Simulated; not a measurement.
# From PBE to G0W0: PtSe2 (layers cut from the bulk crystal), part 2 of 2

Aim: the quasiparticle gap of PtSe2 (layers cut from the bulk crystal), starting from PBE.

PBE, then G0W0 on it, plane waves, PAW. Known limits of the many-body steps: not at the basis limit; coarse mesh for a sheet; no spin polarisation; d states lean on the start; no spin-orbit coupling.

So far. Step 3 (Bands along the symmetry lines): The gap is indirect, with the least direct gap 0.19 eV higher.

## Step 4: One-shot GW

G0W0 replaces the xc potential by the self-energy, built once from these orbitals. Only a window of levels is corrected, while the sums run over the empty bands that the input names.

This step: G0W0 on PBE, plane waves, PAW.

The input, input.yaml:

```yaml
crystal:
  lattice:
    - [3.7096730211, 0.0, 0.0]
    - [-1.8548365106, 3.212671076, 0.0]
    - [0.0, 0.0, 28.5]
  atoms:
    - { symbol: Se, position: [0.6666666667, 0.3333333333, 0.4536101987] }
    - { symbol: Pt, position: [0.0, 0.0, 0.5] }
    - { symbol: Se, position: [0.3333333333, 0.6666666667, 0.5463898013] }
  periodic: [true, true, false]
kpoints:
  mp_grid: { grid: [6, 6, 1] }
hamiltonian:
  xc: pbe
scf:
  occupations: { method: fixed }
  convergence: { dr2_threshold: 1.0e-10 }
gw:
  n_empty_bands: 451
  ecut_chi: 70.0
  qp_bands: [v2, c2]
  qp_kpoints: band_edges
  screening: { model: contour_deformation }
```

Launch:

```sh
$ dft run input.yaml --threads 3 --pin off --max-ram 92160MiB --backend cuda --events-out ev --progress --plain --runs-dir out --devices 1 --max-vram 13GiB
```

Numbers of over 12 decimals in the logs are rounded to 6 here.

Log:

```text
GPUs: using 1 of 1 available (devices: 1).
[...]
GPU FFT provider: cuFFT
GPU libraries: cuBLAS 13.8.2, cuFFT 12.4.0, cuSOLVER 12.3.4
Crystal: 3 atoms, lattice volume = 339.662 Å³
Basis set: ecut = 420 eV, 6671 PW (Γ)
Bands: 30, of which v1, the nominal top of the filled ones, is band 25 counted from 1 (24 counted from 0)
Symmetry: 12 space group operations
[...]
k-points: 7 of 36
[...]
GPU buffer pool allocated for 120000 grid points (all kernels)
[...]
SCF iter   1: F=—  HF=-23462.357883 eV  |F-HF|=—  |Δ(HF+E_count)|=         —  Δρ=1.50e-3  dr2=8.33e-3  ethr=1.77e-3  ⟨swp⟩=6.3  Hψ=877  notcnv=0  defer=21
[...]
SCF iter   9: F=-23462.350236 eV  HF=-23462.350236 eV  |F-HF|=1.46e-11  |Δ(HF+E_count)|=  9.68e-10  Δρ=1.44e-7  dr2=8.32e-11  ethr=1.00e-12  ⟨swp⟩=19.4  Hψ=1189  notcnv=0
SCF 1 converged in 9 iterations: F = -23462.350236 eV  dr2 = 8.32e-11
[...]
the band table was solved once the SCF had ended and its energy, with any forces and stress, was formed, with the checks that follow a solve (1239 applications of the Hamiltonian). They found nothing against the state; the energy, forces and stress were not computed again (output.eigenvalues in the input reference)
[...]
G₀W₀ screening: q 1/7
[... further progress lines ...]
SCF converged after 9 iterations
Free energy (F): -23462.350236 eV
[...]
Internal energy: -23462.350236 eV  (E = F + TS)
E sigma→0 (E₀):  -23462.350236 eV
Fermi energy:    -5.668929 eV
[...]
--- Band table (eV; the first three rows and the last of 7) ---
  k-point 0: bands = [... 21 lower, -6.9595, -6.3264, -5.6689, -5.6689, -2.6999, -2.6999, -1.1514 (-1.1516°), -0.4460, ... 1 higher]
  k-point 1: bands = [... 21 lower, -7.6512, -5.9422, -5.8656, -5.7362, -4.0280, -3.0202, -0.3488 (-0.3499°), -0.0366, ... 1 higher]
  k-point 2: bands = [... 21 lower, -7.9806, -7.0672, -6.5020, -6.2755, -3.8722, -3.0717, -0.6850, 0.8252, ... 1 higher]
  k-point 6: bands = [... 21 lower, -8.1990, -7.9652, -6.6466, -6.6466, -3.8840, -3.8840, 0.3920, 2.4556, ... 1 higher]
  ° read free of the cell's end (the report's vacuum.weakly_bound_levels)
--- G₀W₀: contour deformation, 7 samples at zero and on the imaginary axis and 1 off it, 36 q-points, 451 empty bands' worth ---
  eigenvalues of the whole cell's RPA ε∞ on this k-mesh (on a slab, of 1 + 4πα/V) = 1.1656, 4.2463, 4.2463; static W/v taken at q = 0 is 0.454013
  bands read: the sum over 476 bands ends inside a degenerate multiplet in 1 slot, whose members it reads at an even weight; the widest, k=6: bands 476 to 477 (counted from 1) at 1/2 each
  gw.qp_kpoints: band_edges: 6 of 7 stored k-points solved, in 1 pass; an edge of the gap read off the rows below is read off those points alone
    valence top: of the k-points left out ik 3 came nearest to being solved in a further pass, in band 25 (counted from 1, as in the quasiparticle table): it holds the edge there only if its correction is more favourable than any solved in that band by at least 1.459 eV; those differ by 0.054 eV
    conduction bottom: of the k-points left out ik 3 came nearest to being solved in a further pass, in band 26 (counted from 1, as in the quasiparticle table): it holds the edge there only if its correction is more favourable than any solved in that band by at least 0.767 eV; those differ by 0.062 eV
    ik  band        ε_KS         Σx   Σc(E_QP)       V_xc       Z   E_QP_lin       E_QP  E_QP is
     0    24     -5.6689   -17.6595     1.2845   -16.0734  0.7122    -5.9739    -5.9704  root
     0    25     -5.6689   -17.6595     1.2845   -16.0734  0.7122    -5.9739    -5.9704  root
     0    26     -2.6999   -16.9661    -2.9878   -20.5348  0.6752    -2.1003    -2.1191  root
     0    27     -2.6999   -16.9661    -2.9878   -20.5348  0.6752    -2.1003    -2.1191  root
     1    24     -5.8656   -20.8886     2.2171   -18.3369  0.7059    -6.2048    -6.2001  root
     1    25     -5.7362   -19.4594     1.7018   -17.4530  0.7121    -6.0444    -6.0408  root
     1    26     -4.0280   -16.0617    -2.4819   -19.0715  0.7203    -3.4890    -3.5001  root
     1    27     -3.0202   -16.3351    -3.0097   -19.9201  0.6897    -2.4181    -2.4449  root
     2    24     -6.5020   -21.2583     2.4053   -18.5230  0.7004    -6.8375    -6.8321  root
     2    25     -6.2755   -20.6186     2.4062   -17.8572  0.6944    -6.6369    -6.6307  root
     2    26     -3.8722   -16.2658    -2.6150   -19.4177  0.7124    -3.3228    -3.3352  root
     2    27     -3.0717   -16.2808    -3.0852   -19.9465  0.6885    -2.4663    -2.4913  root
     4    24     -6.3725   -23.7712     3.0274   -20.4185  0.6944    -6.7030    -6.6978  root
     4    25     -5.7502   -19.5237     1.9232   -17.2577  0.7067    -6.0979    -6.0930  root
     4    26     -3.9289   -15.1792    -2.7136   -18.4115  0.7156    -3.3988    -3.4102  root
     4    27     -3.8163   -16.0818    -2.7709   -19.4167  0.7122    -3.2382    -3.2524  root
     5    24     -7.0808   -21.6161     2.9515   -18.3138  0.6737    -7.4404    -7.4315  root
     5    25     -6.3153   -22.4824     2.7077   -19.4422  0.6974    -6.6530    -6.6478  root
     5    26     -3.8955   -15.7015    -2.6995   -18.9282  0.7125    -3.3564    -3.3684  root
     5    27     -3.3769   -16.5737    -3.1277   -20.2948  0.6956    -2.7630    -2.7835  root
     6    24     -6.6466   -25.2057     3.4472   -21.4392  0.6878    -6.9713    -6.9659  root
     6    25     -6.6466   -25.2057     3.4472   -21.4392  0.6878    -6.9713    -6.9659  root
     6    26     -3.8840   -15.8173    -2.8777   -19.2469  0.7094    -3.3184    -3.3321  root
     6    27     -3.8840   -15.8173    -2.8777   -19.2469  0.7094    -3.3184    -3.3321  root
```

It took 23 s on 1 × NVIDIA H100 80GB HBM3 (shared by 6 runs) with 3 threads of AMD EPYC 7R13 (Zen 3), shared host; peak memory 1.8 GiB; 37 s of CPU time.

This step gave:

```
bands summed                                 : 476
plane waves in the screening matrix          : 477
q-points in the mesh                         : 36
G0W0 gap on the mesh                         : 2.470 eV
k of the valence top                         : 0, 0, 0
k of the conduction bottom                   : 0, 0.1667, 0
starting gap on the mesh                     : 1.641 eV
Z at the valence top                         : 0.7122
Z at the conduction bottom                   : 0.7203
least direct G0W0 gap on the computed points : 2.541 eV
```

The gap on the mesh goes from 1.64 eV to 2.47 eV, a correction of +0.83 eV. Between the two edge states, bare exchange in place of the xc potential would open the gap by 4.60 eV, and correlation takes back 3.77 eV. The start differs from the 1.39 eV found before because this mesh misses an edge.

Limits: finite bands, cutoff and mesh; coarse mesh for a sheet; no spin polarisation; d states lean on the start; no spin-orbit coupling. v1 is the top filled band, c1 the lowest empty one. Levels before and after the correction, in eV, zero at the valence-band top of each column:

```tsv
	conduction bottom	valence top
Kohn-Sham	1.64	0.00
G0W0	2.47	0.00
```

```tsv
	level	occupation	energy (eV)
Kohn-Sham	Γ v2-v1	2	0.000
Kohn-Sham	Γ c1-c2	0	2.969
Kohn-Sham	(0 0.167 0) v2	2	-0.197
Kohn-Sham	(0 0.167 0) v1	2	-0.067
Kohn-Sham	(0 0.167 0) c1	0	1.641
Kohn-Sham	(0 0.167 0) c2	0	2.649
G0W0	Γ v2-v1	2	0.000
G0W0	Γ c1-c2	0	3.851
G0W0	(0 0.167 0) v2	2	-0.230
G0W0	(0 0.167 0) v1	2	-0.070
G0W0	(0 0.167 0) c1	0	2.470
G0W0	(0 0.167 0) c2	0	3.526
```

How the two edges are built up, in eV (the quasiparticle level is the starting level plus Σx plus Σc less Vxc):

```tsv
run	edge	start	Σx	Σc	Vxc	Z	QP
G0W0	valence top	-5.67	-17.66	1.28	-16.07	0.71	-5.97
G0W0	conduction bottom	-4.03	-16.06	-2.48	-19.07	0.72	-3.50
```

## Step 5: What spin-orbit coupling does to the gap

Spin-orbit coupling can split or shift the edges; a non-collinear run measures by how much.

This step: DFT, PBE with spin-orbit coupling, plane waves, PAW.

input.yaml, the sections that differ from step 4:

```yaml
kpoints:
  mp_grid: { grid: [6, 6, 1] }
  band_path:
    path:
      - [0.0, 0.0, 0.0]
      - [0.5, 0.0, 0.0]
      - [0.3333333333, 0.3333333333, 0.0]
      - [0.0333333333, 0.0333333333, 0.0]
      - [0.25, 0.0, 0.0]
      - [0.2, 0.0, 0.0]
    npoints: 1
scf:
  occupations: { method: fixed }
  n_extra_bands: 10
magnetization:
  noncollinear: true
  spin_orbit: true
output:
  eigenvalues: true
  forces: true
  stress: true
# crystal, hamiltonian: as in step 4
# gw: removed
```

Log:

```text
[...]
GPUs: using 1 of 1 available (devices: 1).
[...]
non-collinear run that drives no moment, with spin-orbit: no starting moment large enough to seed its density (crystal.atoms[].spin), no starting occupations that ask for one, no magnetisation constraint and no magnetic field, so the semilocal B_xc is pinned to zero
[...]
GPU FFT provider: cuFFT
GPU libraries: cuBLAS 13.8.2, cuFFT 12.4.0, cuSOLVER 12.3.4
Crystal: 3 atoms, lattice volume = 339.662 Å³
Basis set: ecut = 420 eV, 6671 PW (Γ), exchange–correlation on 50×50×384 points (8 copies of the dense FFT grid, shifted against one another)
Bands: 60, of which v1, the nominal top of the filled ones, is band 50 counted from 1 (49 counted from 0)
Symmetry: 12 space group operations + 12 with time reversal
[...]
k-points: 7 of 36
Projection manifold: j_resolved (fully-relativistic pseudo-atomic orbitals)
[...]
GPU buffer pool allocated for 120000 grid points (all kernels)
[...]
SCF iter   1: F=—  HF=-23498.125852 eV  |F-HF|=—  |Δ(HF+E_count)|=         —  Δρ=3.60e-2  dr2=4.64e0  dr2_m=0.00e0 (ungated)  ethr=3.10e-3  |M|=0.00e0 ∫|m|=0.00e0 μB  |m|>n=0.0e0 m-floor=0.0e0 τ_xc=0.0e0  β_m=0.30  ⟨swp⟩=5.9  Hψ=890  notcnv=0  defer=42
[...]
spin=Noncollinear: Resta preconditioning applied to the charge; magnetization (m_x, m_y, m_z) channels mix plain (no charge-response kernel on spin).
SCF iter   2: F=—  HF=-23497.358410 eV  |F-HF|=—  |Δ(HF+E_count)|=   7.67e-1  Δρ=1.36e-2  dr2=4.05e-1  dr2_m=0.00e0 (ungated)  ethr=3.10e-3  |M|=0.00e0 ∫|m|=0.00e0 μB  |m|>n=0.0e0 m-floor=0.0e0 τ_xc=0.0e0  β_m=0.29  ⟨swp⟩=3.9  Hψ=502  notcnv=0  defer=42
[...]
SCF iter   9: F=-23497.289762 eV  HF=-23497.289762 eV  |F-HF|=7.09e-9  |Δ(HF+E_count)|=   1.53e-7  Δρ=1.25e-6  dr2=5.26e-9  dr2_m=0.00e0 (ungated)  ethr=2.00e-10  |M|=0.00e0 ∫|m|=0.00e0 μB  |m|>n=0.0e0 m-floor=0.0e0 τ_xc=0.0e0  ⟨swp⟩=31.6  Hψ=1777  notcnv=0
SCF 1 converged in 9 iterations: F = -23497.289762 eV  dr2 = 5.26e-9
[...]
SCF converged after 9 iterations
Magnetization: |M| = 0.0000 μB,  M = (+0.0000, +0.0000, +0.0000) μB
Absolute magnetization: 0.0000 μB (∫|m|)
  site 0: m = (+0.0000, +0.0000, +0.0000) μB, |m| = 0.0000 μB  (R = 1.04 Å)
  site 1: m = (+0.0000, +0.0000, +0.0000) μB, |m| = 0.0000 μB  (R = 1.04 Å)
  site 2: m = (+0.0000, +0.0000, +0.0000) μB, |m| = 0.0000 μB  (R = 1.04 Å)
Free energy (F): -23497.289762 eV
[...]
Internal energy: -23497.289762 eV  (E = F + TS)
E sigma→0 (E₀):  -23497.289762 eV
Fermi energy:    -5.467910 eV
[...]
--- Forces (eV/Å), atoms counted from 1 ---
  atom   1  Se     0.00000000     0.00000000    -0.09233394
  atom   2  Pt     0.00000000     0.00000000     0.00000000
  atom   3  Se    -0.00000000    -0.00000000     0.09233394
  max |Σ_I F_I| component: 8.67e-19 eV/Å
--- 2D stress c σ (N/m, compression-positive) ---
        1.261618       0.000000       0.000000
        0.000000       1.261618       0.000000
        0.000000       0.000000       0.000000
  P = ½ c Tr σ = 1.2616 N/m
--- Band table (eV; the first three rows and the last of 7) ---
  k-point 0: bands = [... 46 lower, -5.8327, -5.8327, -5.4679, -5.4679, -2.7249, -2.7249, -2.6797, -2.6797, ... 6 higher]
  k-point 1: bands = [... 46 lower, -5.8190, -5.8190, -5.6011, -5.6011, -4.0195, -4.0195, -3.0226, -3.0226, ... 6 higher]
  k-point 2: bands = [... 46 lower, -6.5966, -6.5966, -6.1281, -6.1281, -3.8529, -3.8529, -3.0733, -3.0733, ... 6 higher]
  k-point 6: bands = [... 46 lower, -6.7102, -6.7102, -6.5291, -6.5291, -3.8774, -3.8774, -3.8652, -3.8652, ... 6 higher]
  ° read free of the cell's end (the report's vacuum.weakly_bound_levels)
```

Wall time 7.8 s (1 × NVIDIA H100 80GB HBM3 (shared by 6 runs) with 3 threads); peak memory 1.1 GiB; 13 s of CPU time.

Numbers from this step:

- gap: 1.209 eV
- valence top at: Γ
- conduction bottom at: k = (0.250, 0.000, 0.000)
- least direct gap: 1.432 eV
- cell height: 28.5 Å
- thickness between outer atoms: 2.644 Å
- ionisation potential (top face): 5.468 eV
- electron affinity (top face): 4.259 eV

The gap stands −0.18 eV against PBE.

With spin-orbit coupling the PBE gap goes from 1.385 eV to 1.209 eV, a change of −0.176 eV, read at the same corners and edge points and on the mesh. Added to the G0W0 gap, 2.470 eV, it gives 2.294 eV.

## Step 6: Summary of results

```
PBE gap                    : 1.39 eV, indirect
G0W0 gap on the mesh       : 2.47 eV, from k = Γ to k = (0.000, 0.167, 0.000)
with the spin-orbit change : 2.29 eV
GW settings                : 6×6×1 mesh, 451 empty bands, screening to 70 eV
known limits               : not at the basis limit; coarse mesh for a sheet; no spin polarisation; d states lean on the start
```

**Reading.** The starting gap on the GW mesh lies 0.26 eV above that of the first step, which used other files or more points, so the gap over the zone is lower by roughly that much. The correction moves the gap on the mesh from 1.64 eV to 2.47 eV (+0.83 eV): the valence edge shifts by −0.30 eV and the conduction edge by +0.53 eV on the run's own scale; in a sheet such absolute shifts are far from their band limit. Z is 0.71 and 0.72 at the edges, as usual for well-defined quasiparticles. The GW step took 23 s, about 2.6 times the 8.6 s of the PBE step. The run is at finite bands, cutoff and mesh; with a second rung (205 bands and 38 eV gave 2.39 eV, 476 bands and 70 eV 2.47 eV), a line in one over the bands estimates the limit at 2.53 eV on this mesh. The mesh in the plane is coarse for a sheet; gap and any exciton binding can still move on denser ones. The runs have no spin polarisation. For a closed low-spin shell that is the natural state; where a d or f shell is open it is a constraint, and the gap is then not the crystal's own. With d states at the gap, one-shot GW leans hard on its start.

[Paths, hosts, dates, memory and timing lines, banners, echoed tables and standing remarks are left out of the program output.]

[Logs are printed without paths, hosts, clocks, repeated set-up lines and the standing remarks that a program may print on its own settings, such as how far it seeks lower states.]

[Runs of the session that timed out or met a known fault of the program may be left out.]

[Cells called generated may have been cut or substituted from an entry of the Crystallography Open Database or the Materials Project.]

[Hosts, paths, dates, database ids (printed as entryN), source tags and the programs' standing remarks are cut or masked in the printed files.]
